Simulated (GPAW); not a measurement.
Records of electronic-structure calculations.

```
! title: A GW chain in GPAW: SnS2 (Berndtite-2T)
! method: DFT, PBE, plane waves, PAW (and 1 further level or step)
! program: GPAW 26.7.0
! settings of one run: cutoff 450 eV, GPAW PAW setups 1.2.1 data release, 6×6×4 k-mesh, nbands 442
! cost: 3 runs, 4.7 min in all on 4 MPI ranks of Intel Xeon Platinum 8488C (Sapphire Rapids), shared host (the runs of this entry)
! notes: The database entry behind the starting cell differs from later determinations by our own check (c about 0.5 % short). The cell and positions come from the Crystallography Open Database and are kept as given unless a step says otherwise. Limits: no spin-orbit coupling. Bands and cutoff are finite, so the gap is not at the basis limit. The miss can reach some tenths of an eV and take either sign; the mesh is an error of its own.
! PBE gap: 1.48 eV, indirect
! G0W0 gap on the mesh: 2.43 eV
! GW settings: 6×6×4 mesh, 200 bands, screening to 120 eV, Godby-Needs plasmon pole
! known limits: not at the basis limit; no spin-orbit coupling
CELL_PARAMETERS angstrom
3.63900 0.00000 0.00000
-1.81950 3.15147 0.00000
0.00000 0.00000 5.86800
ATOMIC_POSITIONS crystal
Sn 0.00000 0.00000 0.00000
S 0.33333 0.66667 0.25000
S 0.66667 0.33333 0.75000
```

[Paths, hosts, dates, memory and timing lines, banners, echoed tables and standing remarks are left out of the program output.]

[Logs are printed without paths, hosts, clocks, repeated set-up lines and the standing remarks that a program may print on its own settings, such as how far it seeks lower states.]

[Runs of the session that timed out or met a known fault of the program may be left out.]

[Hosts, paths, dates, database ids (printed as entryN), source tags and the programs' standing remarks are cut or masked in the printed files.]
